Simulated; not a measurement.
## BiBrO (P4/nmm): the host for defect calculations

Aim: the runs on the perfect crystal BiBrO (P4/nmm) that a defect calculation needs first.

Calculated with an electronic-structure code; plane-wave PAW DFT, LDA; relaxation of the host's cell and atoms, in the first sound run; inputs show where later runs differ.

## 1. The starting structure

The structure is tetragonal, space group P4/nmm (No. 129). The conventional cell has a = 3.928 Å, b = 3.928 Å, c = 8.394 Å, α = 90.00°, β = 90.00°, γ = 90.00°. Nearest to Bi lie 4 O at 2.33 Å and 4 Br at 3.19 Å. Br has 4 Bi at 3.19 Å nearest. Nearest to O lie 4 Bi at 2.33 Å. Farther neighbours and most contacts between anions are not listed.

## 2. Host cell relaxation

Cell and atoms are relaxed together, until forces and stress fall under their thresholds.

File cell/input.yaml:

```yaml
crystal:
  lattice:
    - [3.9278272, 0.0, 0.0]
    - [0.0, 3.9278272, 0.0]
    - [0.0, 0.0, 8.3943191]
  atoms:
    - { symbol: Bi, position: [0.0, 0.5, 0.85144309] }
    - { symbol: Bi, position: [0.5, 0.0, 0.14855691] }
    - { symbol: Br, position: [0.5, 0.0, 0.6652874] }
    - { symbol: Br, position: [0.0, 0.5, 0.3347126] }
    - { symbol: O, position: [0.0, 0.0, 0.0] }
    - { symbol: O, position: [0.5, 0.5, 0.0] }
basis:
  ecutwfc: 420
  xc_grid: 2
hamiltonian:
  xc: lda
kpoints:
  mp_grid: { grid: [7, 7, 4] }
scf:
  occupations: { method: fixed }
  max_iter: 100
relax:
  f_tol: 0.005
  max_steps: 60
  cell: {}
output:
  forces: true
  stress: true
checkpoint:
  write: "../cell.run"
  compress: false
  write_wavefunctions: false
  write_every: 100000
```

The run is started by

```
> dft run input.yaml --threads 4 --pin off --max-ram 7536MiB --backend cpu --events-out ev --progress --plain --runs-dir out
```

Numbers of over 12 decimals in the logs are rounded to 6 here.

Output:

```text
[... repeated set-up lines and file paths are left out, and long positions are rounded to six places ...]
Engine: dft, x86_64-unknown-linux-gnu
Pseudopotentials: kind: paw
Pseudopotential: Bi, paw, valence charge 15, recommended cutoff 420 eV (normal), Bi.paw
Pseudopotential: Br, paw, valence charge 7, recommended cutoff 420 eV (normal), Br.paw
Pseudopotential: O, paw, valence charge 6, recommended cutoff 420 eV (normal), O.paw
Functional definition: SPW92
  exchange = slater_x
  correlation = pw_c
Crystal: 6 atoms, lattice volume = 129.506 Å³
Basis set: ecut = 420 eV, 2573 PW (Γ), exchange–correlation on 54×54×120 points (8 copies of the dense FFT grid, shifted against one another)
Bands: 34, of which v1, the nominal top of the filled ones, is band 28 counted from 1 (27 counted from 0)
Symmetry: 16 space group operations
Space group: P4/nmm (ITA 129), of the structure as read, at distance tolerance 5.1e-5 Å
k-points: 30 of 196
Non-local potential: Bi, projectors of the file, l = 0: 2, l = 1: 2, l = 2: 2, l = 3: 2
Non-local potential: Br, projectors of the file, l = 0: 2, l = 1: 2, l = 2: 2
Non-local potential: O, projectors of the file, l = 0: 2, l = 1: 2, l = 2: 1
PAW form: soft (Blöchl's): semilocal exchange-correlation on the pseudo side does not see the compensation charge
PAW frozen core: Bi, regenerated for the run's functional, and the local potential with it (the file was generated under x = pbe(κ = 0.804, μ = 0.219515), c = pbe(β = 0.066725))
PAW frozen core: Br, regenerated for the run's functional, and the local potential with it (the file was generated under x = pbe(κ = 0.804, μ = 0.219515), c = pbe(β = 0.066725))
PAW frozen core: O, regenerated for the run's functional, and the local potential with it (the file was generated under x = pbe(κ = 0.804, μ = 0.219515), c = pbe(β = 0.066725))
PAW one-centre angular grid: Bi, 590 points (default); XC on 64 Gauss nodes
PAW one-centre angular grid: Br, 110 points (default); XC on 64 Gauss nodes
PAW one-centre angular grid: O, 110 points (default); XC on 64 Gauss nodes
Initial density: superposition of atomic densities (neutral atoms: chi_scale 0, normalization atom), corrected by the library's trained network
Initial wavefunctions: pseudopotential atomic-orbital guess
Functional: x = slater, c = lda
SCF iter   1: F=—  HF=-30671.886039 eV  |F-HF|=—  |Δ(HF+E_count)|=         —  Δρ=1.10e-2  dr2=1.45e-1  ethr=1.77e-3  ⟨swp⟩=5.2  Hψ=3872  notcnv=0  defer=113
preconditioner: auto → Resta (q_TF=auto, 2.373 Å⁻¹)  ε∞=3.3  [insulator: Δε(μ)=1.984 eV  Ē_g=16.210 eV  n_scr=30 (ndim 8)  ℏωp=24.4 eV  f_vac=0.030  ε∞_Penn≈3.3]
SCF iter   2: F=—  HF=-30671.860430 eV  |F-HF|=—  |Δ(HF+E_count)|=   2.56e-2  Δρ=5.97e-3  dr2=5.30e-2  ethr=2.60e-4  ⟨swp⟩=2.0  Hψ=1862  notcnv=0  defer=119
SCF iter   3: F=—  HF=-30671.851955 eV  |F-HF|=—  |Δ(HF+E_count)|=   8.47e-3  Δρ=2.08e-3  dr2=4.36e-3  ethr=9.46e-5  ⟨swp⟩=2.3  Hψ=1403  notcnv=0  defer=89
automatic band count: iteration 3 solves 33 bands in place of 34: the levels show a gap, and the empty bands left out lie too high to hold charge; the band table lists the bands solved (type scf.n_extra_bands for more)
SCF iter   4: F=—  HF=-30671.850936 eV  |F-HF|=—  |Δ(HF+E_count)|=   1.02e-3  Δρ=5.96e-4  dr2=3.47e-4  ethr=7.79e-6  ⟨swp⟩=2.6  Hψ=1428  notcnv=0  defer=90
SCF iter   5: F=—  HF=-30671.850882 eV  |F-HF|=—  |Δ(HF+E_count)|=   5.33e-5  Δρ=1.09e-4  dr2=1.62e-5  ethr=6.20e-7  ⟨swp⟩=2.4  Hψ=1408  notcnv=0  defer=67
SCF iter   6: F=—  HF=-30671.850871 eV  |F-HF|=—  |Δ(HF+E_count)|=   1.11e-5  Δρ=2.20e-5  dr2=7.59e-7  ethr=2.90e-8  ⟨swp⟩=2.1  Hψ=1348  notcnv=0  defer=35
SCF iter   7: F=-30671.850871 eV  HF=-30671.850871 eV  |F-HF|=5.82e-9  |Δ(HF+E_count)|=   2.10e-7  Δρ=3.58e-6  dr2=2.17e-8  ethr=1.79e-10  ⟨swp⟩=6.3  Hψ=4251  notcnv=0
SCF 1 converged in 7 iterations: F = -30671.850871 eV  dr2 = 2.17e-8
  greatest PAW one-centre occupation: 0.991 electrons in one spin orbital (limit 2), on the Bi atom at site 1 (counted from 0), in its partial waves of l = 2
relax step   1: F+E_penalty+E_count = -30671.85087149 eV  Δ(F+E_penalty+E_count) = +0.000e0 eV  max|allowed force component| = 1.751e-1 eV/Å  Δτ_max = 0.0000 Å  P = -3.453 GPa  Ω = 129.506 Å³  (7 SCF iters, dr2 threshold 1.00e-7 eV, accepted)
[... the SCF cycles and remarks between the steps are left out from here to the last step ...]
relax step   2: F+E_penalty+E_count = -30671.91006524 eV  Δ(F+E_penalty+E_count) = -5.919e-2 eV  max|allowed force component| = 2.033e-1 eV/Å  Δτ_max = 0.0358 Å  P = +2.103 GPa  Ω = 120.434 Å³  energy of the carried Pulay correction = +1.699e-2 eV  (6 SCF iters, dr2 threshold 6.00e-7 eV, accepted)
relax step   3: F+E_penalty+E_count = -30671.93393670 eV  Δ(F+E_penalty+E_count) = -2.387e-2 eV  max|allowed force component| = 3.559e-2 eV/Å  Δτ_max = 0.0303 Å  P = -0.099 GPa  Ω = 122.439 Å³  energy of the carried Pulay correction = +1.313e-2 eV  (6 SCF iters, dr2 threshold 6.00e-7 eV, accepted)
relax step   4: F+E_penalty+E_count = -30671.94111645 eV  Δ(F+E_penalty+E_count) = -7.180e-3 eV  max|allowed force component| = 9.868e-3 eV/Å  Δτ_max = 0.0295 Å  P = -0.148 GPa  Ω = 121.226 Å³  energy of the carried Pulay correction = +1.546e-2 eV  (5 SCF iters, dr2 threshold 4.31e-7 eV, accepted)
relax step   5: F+E_penalty+E_count = -30671.94676145 eV  Δ(F+E_penalty+E_count) = -5.645e-3 eV  max|allowed force component| = 1.258e-2 eV/Å  Δτ_max = 0.0275 Å  P = +0.021 GPa  Ω = 119.500 Å³  energy of the carried Pulay correction = +1.881e-2 eV  (6 SCF iters, dr2 threshold 3.38e-7 eV, accepted)
relax step   6: F+E_penalty+E_count = -30671.94654940 eV  Δ(F+E_penalty+E_count) = +2.120e-4 eV  max|allowed force component| = 7.681e-3 eV/Å  Δτ_max = 0.0025 Å  P = +0.012 GPa  Ω = 119.656 Å³  energy of the carried Pulay correction = +1.850e-2 eV  (5 SCF iters, dr2 threshold 1.93e-8 eV, accepted)
relax step   7: F+E_penalty+E_count = -30671.94653180 eV  Δ(F+E_penalty+E_count) = +1.760e-5 eV  max|allowed force component| = 2.233e-3 eV/Å  Δτ_max = 0.0004 Å  P = -0.003 GPa  Ω = 119.667 Å³  energy of the carried Pulay correction = +1.848e-2 eV  (5 SCF iters, dr2 threshold 3.69e-9 eV, accepted)
relax step   8: F+E_penalty+E_count = -30671.93402009 eV  Δ(F+E_penalty+E_count) = +1.251e-2 eV  max|allowed force component| = 3.459e-4 eV/Å  Δτ_max = 0.0000 Å  P = -0.149 GPa  Ω = 119.667 Å³  stress off target by 1.99e-1 GPa  SCF on the basis re-selected at this cell (its energy is not comparable with the rows above)  (7 SCF iters)
relax step   9: F+E_penalty+E_count = -30671.93582882 eV  Δ(F+E_penalty+E_count) = -1.809e-3 eV  max|allowed force component| = 7.004e-4 eV/Å  Δτ_max = 0.0108 Å  P = -0.003 GPa  Ω = 118.993 Å³  energy of the carried Pulay correction = +1.349e-3 eV  (5 SCF iters, dr2 threshold 9.94e-8 eV, accepted)
iter 1 solved again at ethr=2.32e-7 eV; its pass at ethr=3.10e-3 eV (dr2=1.30e-4 eV) is discarded
SCF iter   1: F=—  HF=-30671.934548 eV  |F-HF|=—  |Δ(HF+E_count)|=         —  Δρ=4.15e-5  dr2=3.52e-7  ethr=2.32e-7  ⟨swp⟩=4.4  Hψ=7304  notcnv=0  defer=119
SCF iter   2: F=—  HF=-30671.934529 eV  |F-HF|=—  |Δ(HF+E_count)|=   1.85e-5  Δρ=2.02e-5  dr2=1.54e-7  ethr=6.29e-10  ⟨swp⟩=3.1  Hψ=1821  notcnv=0  defer=109
SCF iter   3: F=—  HF=-30671.934529 eV  |F-HF|=—  |Δ(HF+E_count)|=   2.57e-8  Δρ=9.89e-6  dr2=4.19e-8  ethr=2.74e-10  ⟨swp⟩=2.0  Hψ=1316  notcnv=0  defer=109
SCF iter   4: F=—  HF=-30671.934529 eV  |F-HF|=—  |Δ(HF+E_count)|=   3.27e-9  Δρ=9.34e-7  dr2=1.06e-9  ethr=7.48e-11  ⟨swp⟩=2.0  Hψ=1418  notcnv=0  defer=109
SCF iter   5: F=—  HF=-30671.934529 eV  |F-HF|=—  |Δ(HF+E_count)|=  7.64e-11  Δρ=3.47e-7  dr2=1.54e-10  ethr=1.90e-12  ⟨swp⟩=2.1  Hψ=1398  notcnv=0  defer=109
SCF iter   6: F=-30671.934529 eV  HF=-30671.934529 eV  |F-HF|=7.28e-12  |Δ(HF+E_count)|=  5.09e-11  Δρ=5.11e-8  dr2=4.16e-12  ethr=1.00e-12  ⟨swp⟩=5.3  Hψ=4078  notcnv=0
SCF 10 converged in 6 iterations: F = -30671.934529 eV  dr2 = 4.16e-12
relax step  10: F+E_penalty+E_count = -30671.93452946 eV  Δ(F+E_penalty+E_count) = +1.299e-3 eV  max|allowed force component| = 1.029e-3 eV/Å  Δτ_max = 0.0000 Å  P = -0.012 GPa  Ω = 118.993 Å³  stress off target by 2.47e-2 GPa  SCF on the basis re-selected at this cell (its energy is not comparable with the rows above)  (6 SCF iters)
basis re-selected at this cell: Δ(F+E_penalty+E_count) = +1.299e-3 eV, ΔP = -0.009 GPa vs the last step (what re-selecting the basis moved, of the pressure what is left beyond the Pulay correction that the steps carried, after the strain that the cell walked [...]
SCF converged after 6 iterations
Free energy (F): -30671.934529 eV
Harris-Foulkes:  -30671.934529 eV  (|F-HF|=7.28e-12)
Internal energy: -30671.934529 eV  (E = F + TS)
E sigma→0 (E₀):  -30671.934529 eV
Fermi energy:    7.936103 eV
--- Per-component energies (eV) ---
  E_band       = -207.668783
  E_kinetic    = 1222.535436
  E_local      = -5261.084646  (includes V_loc(G=0)·N_el)
  E_nonlocal   = 1380.045544
  E_hartree    = 1908.997201
  E_xc         = -972.223773
  E_vxc        = -690.032703  (∫ρ·V_xc dr)
  E_paw        = -25321.234181  (= ΣΔE_a)
  E_vpaw       = -677.130766  (= ΣTr[D̂ρ^β])
  E_aug_tail   = 0.004043  (compensation charges beyond the density's cutoff)
  E_ewald      = -3629.571250
  E_core_change = 0.597096  (= ΣΔE_core)
  E_smearing   = -0.000000  (= −TS)
  E_closure    = -0.000000  (closes the sum)
  Σ components = -30671.934529   (vs F -30671.934529, Δ=0.00e0)
--- Forces (eV/Å), atoms counted from 1 ---
  atom   1  Bi     0.00000000     0.00000000    -0.00102922
  atom   2  Bi     0.00000000     0.00000000     0.00102922
  atom   3  Br     0.00000000     0.00000000    -0.00048631
  atom   4  Br     0.00000000     0.00000000     0.00048631
  atom   5  O      0.00000000     0.00000000    -0.00000000
  atom   6  O      0.00000000     0.00000000    -0.00000000
  max |Σ_I F_I| component: 5.55e-17 eV/Å
--- Stress (GPa, compression-positive) ---
       -0.006331       0.000000       0.000000
        0.000000      -0.006331       0.000000
        0.000000       0.000000      -0.024663
  P = ⅓ Tr σ = -0.0124 GPa (-0.124 kbar)
--- Relaxed structure (8 steps of the walk, 8 accepted, 2 SCFs on fresh bases) ---
  F+E_penalty+E_count = -30671.93452946 eV   max|allowed force component| = 1.029e-3 eV/Å   (the final SCF, on the basis selected at the relaxed cell)
  cell:  # Å, volume = 118.9930 Å³
    - [3.882448, 0, 0.0]
    - [0, 3.882448, 0.0]
    - [0.0, 0.0, 7.894239]
  atoms:
    - { symbol: Bi, position: [0, 0.5, 0.842563] }
    - { symbol: Bi, position: [0.5, 0, 0.157437] }
    - { symbol: Br, position: [0.5, 0, 0.651914] }
    - { symbol: Br, position: [0, 0.5, 0.348086] }
    - { symbol: O, position: [0, 0, 0] }
    - { symbol: O, position: [0.5, 0.5, 0] }
```

Elapsed: 9.9 s, on 4 threads of Intel Xeon 6975P-C (Granite Rapids), shared host; peak memory 0.66 GiB; 36 s of CPU time.

Step by step:

```csv
step,energy less that of the first step (eV),largest force component (eV/Å),pressure (GPa),volume (Å³)
1,0.0000,0.1751,-3.45,129.51
2,-0.0592,0.2033,2.10,120.43
3,-0.0831,0.0356,-0.10,122.44
4,-0.0902,0.0099,-0.15,121.23
5,-0.0959,0.0126,0.02,119.50
6,-0.0957,0.0077,0.01,119.66
7,-0.0957,0.0022,0.00,119.67
8,-0.0831,0.0003,-0.15,119.67
9,-0.0850,0.0007,0.00,118.99
10*,-0.0837,0.0010,-0.01,118.99
```

Relaxation steps marked * repeat the geometry before them on a plane-wave basis chosen anew for their cell, so energy and pressure can jump there. The log counts 2 steps on a newly chosen plane-wave basis, not all of them marked here; energy and pressure can jump at such steps.

Forces are held to the 16 operations that the run works with; a distortion that breaks them can't arise in this run.

```csv
"conventional cell, symmetrised",before,after,change
a (Å),3.928,3.882,-1.2 %
b (Å),3.928,3.882,-1.2 %
c (Å),8.394,7.894,-6.0 %
volume (Å³/atom),21.58,19.83,-8.1 %
```

The atoms that moved most (Å, as changes of fractional coordinates times the final cell):

```csv
atom,dx,dy,dz,length
Br4,0.000,0.000,0.106,0.106
Br3,0.000,0.000,-0.106,0.106
Bi2,0.000,0.000,0.070,0.070
Bi1,0.000,0.000,-0.070,0.070
```

This step gave:

```yaml
pressure: -0.01244 GPa
```

The relaxation ends with a largest force component of 0.0010 eV/Å and a pressure of -0.01 GPa.

## 3. Primitive cell on a dense mesh

A dense mesh gives the host's converged energy, against which the supercell's sampling is tested.

This step: plane-wave PAW DFT, LDA; single point of the host's primitive cell on a dense mesh.

File dense/input.yaml:

```yaml
crystal:
  lattice:
    - [3.8824480231, 0.0, 0.0]
    - [0.0, 3.8824480231, 0.0]
    - [0.0, 0.0, 7.894239163]
  atoms:
    - { symbol: Bi, position: [0.0, 0.5, 0.8425634411] }
    - { symbol: Bi, position: [0.5, 0.0, 0.1574365589] }
    - { symbol: Br, position: [0.5, 0.0, 0.6519143899] }
    - { symbol: Br, position: [0.0, 0.5, 0.3480856101] }
    - { symbol: O, position: [0.0, 0.0, 0.0] }
    - { symbol: O, position: [0.5, 0.5, 0.0] }
basis:
  ecutwfc: 420
  xc_grid: 2
hamiltonian:
  xc: lda
kpoints:
  mp_grid: { grid: [7, 7, 4] }
scf:
  occupations: { method: fermi_dirac, width: 0.01 }
  max_iter: 80
```

Output:

```text
[...]
Crystal: 6 atoms, lattice volume = 118.993 Å³
Basis set: ecut = 420 eV, 2347 PW (Γ), exchange–correlation on 54×54×108 points (8 copies of the dense FFT grid, shifted against one another)
Bands: 34, of which v1, the nominal top of the filled ones, is band 28 counted from 1 (27 counted from 0)
Symmetry: 16 space group operations
[...]
k-points: 30 of 196
[...]
SCF iter   1: F=—  HF=-30671.968231 eV  |F-HF|=—  |Δ(HF+E_count)|=         —  Δρ=1.14e-2  dr2=1.41e-1  ethr=1.77e-3  ⟨swp⟩=7.5  Hψ=4838  notcnv=0
[...]
SCF iter   6: F=-30671.934529 eV  HF=-30671.934529 eV  |F-HF|=8.12e-8  |Δ(HF+E_count)|=   1.63e-7  Δρ=7.20e-6  dr2=1.11e-7  ethr=2.12e-10  ⟨swp⟩=4.0  Hψ=2932  notcnv=0
SCF 1 converged in 6 iterations: F = -30671.934529 eV  dr2 = 1.11e-7
[...]
SCF converged after 6 iterations
Free energy (F): -30671.934529 eV
[...]
Internal energy: -30671.934529 eV  (E = F + TS)
E sigma→0 (E₀):  -30671.934529 eV
Fermi energy:    8.961384 eV
[...]
```

It took 0.78 s on 4 threads; peak memory 0.58 GiB.

## 4. Self-consistent run

This step: plane-wave PAW DFT, LDA; single point of the defect-free supercell, a test of its k-points.

System of this step: BiBrO (P4/nmm). The cell holds 48 atoms: 16 Bi, 16 Br and 16 O. Cell: a = 10.981 Å, b = 10.981 Å, c = 7.894 Å, α = 90.0°, β = 90.0°, γ = 90.0°.

File pristine.sampling/input.yaml:

```yaml
crystal:
  lattice:
    - [7.7648960462, 7.7648960462, 0.0]
    - [-7.7648960462, 7.7648960462, 0.0]
    - [0.0, 0.0, 7.894239163]
  atoms:
    - { symbol: Bi, position: [0.125, 0.125, 0.8425634411] }
    - { symbol: Bi, position: [0.375, 0.375, 0.8425634411] }
    - { symbol: Bi, position: [0.125, 0.375, 0.1574365589] }
    - { symbol: Bi, position: [0.375, 0.125, 0.1574365589] }
    - { symbol: Br, position: [0.125, 0.375, 0.6519143899] }
    - { symbol: Br, position: [0.375, 0.125, 0.6519143899] }
    - { symbol: Br, position: [0.125, 0.125, 0.3480856101] }
    - { symbol: Br, position: [0.375, 0.375, 0.3480856101] }
    - { symbol: O, position: [0.0, 0.0, 0.0] }
    - { symbol: O, position: [0.25, 0.25, 0.0] }
    - { symbol: O, position: [0.0, 0.25, 0.0] }
    - { symbol: O, position: [0.25, 0.0, 0.0] }
    - { symbol: Bi, position: [0.125, 0.625, 0.8425634411] }
    - { symbol: Bi, position: [0.375, 0.875, 0.8425634411] }
    - { symbol: Bi, position: [0.125, 0.875, 0.1574365589] }
    - { symbol: Bi, position: [0.375, 0.625, 0.1574365589] }
    - { symbol: Br, position: [0.125, 0.875, 0.6519143899] }
    - { symbol: Br, position: [0.375, 0.625, 0.6519143899] }
    - { symbol: Br, position: [0.125, 0.625, 0.3480856101] }
    - { symbol: Br, position: [0.375, 0.875, 0.3480856101] }
    - { symbol: O, position: [0.0, 0.5, 0.0] }
    - { symbol: O, position: [0.25, 0.75, 0.0] }
    - { symbol: O, position: [0.0, 0.75, 0.0] }
    - { symbol: O, position: [0.25, 0.5, 0.0] }
    - { symbol: Bi, position: [0.625, 0.125, 0.8425634411] }
    - { symbol: Bi, position: [0.875, 0.375, 0.8425634411] }
    - { symbol: Bi, position: [0.625, 0.375, 0.1574365589] }
    - { symbol: Bi, position: [0.875, 0.125, 0.1574365589] }
    - { symbol: Br, position: [0.625, 0.375, 0.6519143899] }
    - { symbol: Br, position: [0.875, 0.125, 0.6519143899] }
    - { symbol: Br, position: [0.625, 0.125, 0.3480856101] }
    - { symbol: Br, position: [0.875, 0.375, 0.3480856101] }
    - { symbol: O, position: [0.5, 0.0, 0.0] }
    - { symbol: O, position: [0.75, 0.25, 0.0] }
    - { symbol: O, position: [0.5, 0.25, 0.0] }
    - { symbol: O, position: [0.75, 0.0, 0.0] }
    - { symbol: Bi, position: [0.625, 0.625, 0.8425634411] }
    - { symbol: Bi, position: [0.875, 0.875, 0.8425634411] }
    - { symbol: Bi, position: [0.625, 0.875, 0.1574365589] }
    - { symbol: Bi, position: [0.875, 0.625, 0.1574365589] }
    - { symbol: Br, position: [0.625, 0.875, 0.6519143899] }
    - { symbol: Br, position: [0.875, 0.625, 0.6519143899] }
    - { symbol: Br, position: [0.625, 0.625, 0.3480856101] }
    - { symbol: Br, position: [0.875, 0.875, 0.3480856101] }
    - { symbol: O, position: [0.5, 0.5, 0.0] }
    - { symbol: O, position: [0.75, 0.75, 0.0] }
    - { symbol: O, position: [0.5, 0.75, 0.0] }
    - { symbol: O, position: [0.75, 0.5, 0.0] }
basis:
  ecutwfc: 420
  xc_grid: 2
hamiltonian:
  xc: lda
kpoints:
  mp_grid: { grid: [1, 1, 1] }
scf:
  occupations: { method: fermi_dirac, width: 0.01 }
  max_iter: 80
```

Output:

```text
[...]
Crystal: 48 atoms, lattice volume = 951.944 Å³
Basis set: ecut = 420 eV, 18555 PW (Γ), exchange–correlation on 150×150×108 points (8 copies of the dense FFT grid, shifted against one another)
Bands: 272, of which v1, the nominal top of the filled ones, is band 224 counted from 1 (223 counted from 0)
Symmetry: 128 space group operations
[...]
k-points: 1
[...]
SCF iter   1: F=—  HF=-245373.924414 eV  |F-HF|=—  |Δ(HF+E_count)|=         —  Δρ=9.10e-3  dr2=6.30e-1  ethr=1.77e-3  ⟨swp⟩=7.0  Hψ=1231  notcnv=0
[...]
SCF iter   6: F=-245373.754648 eV  HF=-245373.754648 eV  |F-HF|=1.98e-7  |Δ(HF+E_count)|=   1.49e-6  Δρ=4.70e-6  dr2=3.61e-7  ethr=2.12e-10  ⟨swp⟩=2.0  Hψ=832  notcnv=0
SCF 1 converged in 6 iterations: F = -245373.754648 eV  dr2 = 3.61e-7
[...]
SCF converged after 6 iterations
Free energy (F): -245373.754648 eV
[...]
Internal energy: -245373.754648 eV  (E = F + TS)
E sigma→0 (E₀):  -245373.754648 eV
Fermi energy:    9.053533 eV
[...]
```

It took 2.1 s on 4 threads; peak memory 1.1 GiB.

Numbers from this step:

```yaml
energy_over_dense_mesh: 0.03587 eV/atom
```

(Part 1 of 3 ends here.)

[Logs are printed without paths, hosts, clocks, repeated set-up lines and the standing remarks that a program may print on its own settings, such as how far it seeks lower states.]

[Hosts, paths, dates, database ids (printed as entryN), source tags and the programs' standing remarks are cut or masked in the printed files.]

[Runs of the host that timed out are not shown.]

[For some hosts the program warned that the k-mesh of the response run may be too coarse for force constants and the static dielectric constant; such warnings are not always shown.]

[The program warned that the k-mesh of a response run behind this text may be too coarse: force constants, and the static dielectric constant and all else formed from them, are not shown converged.]
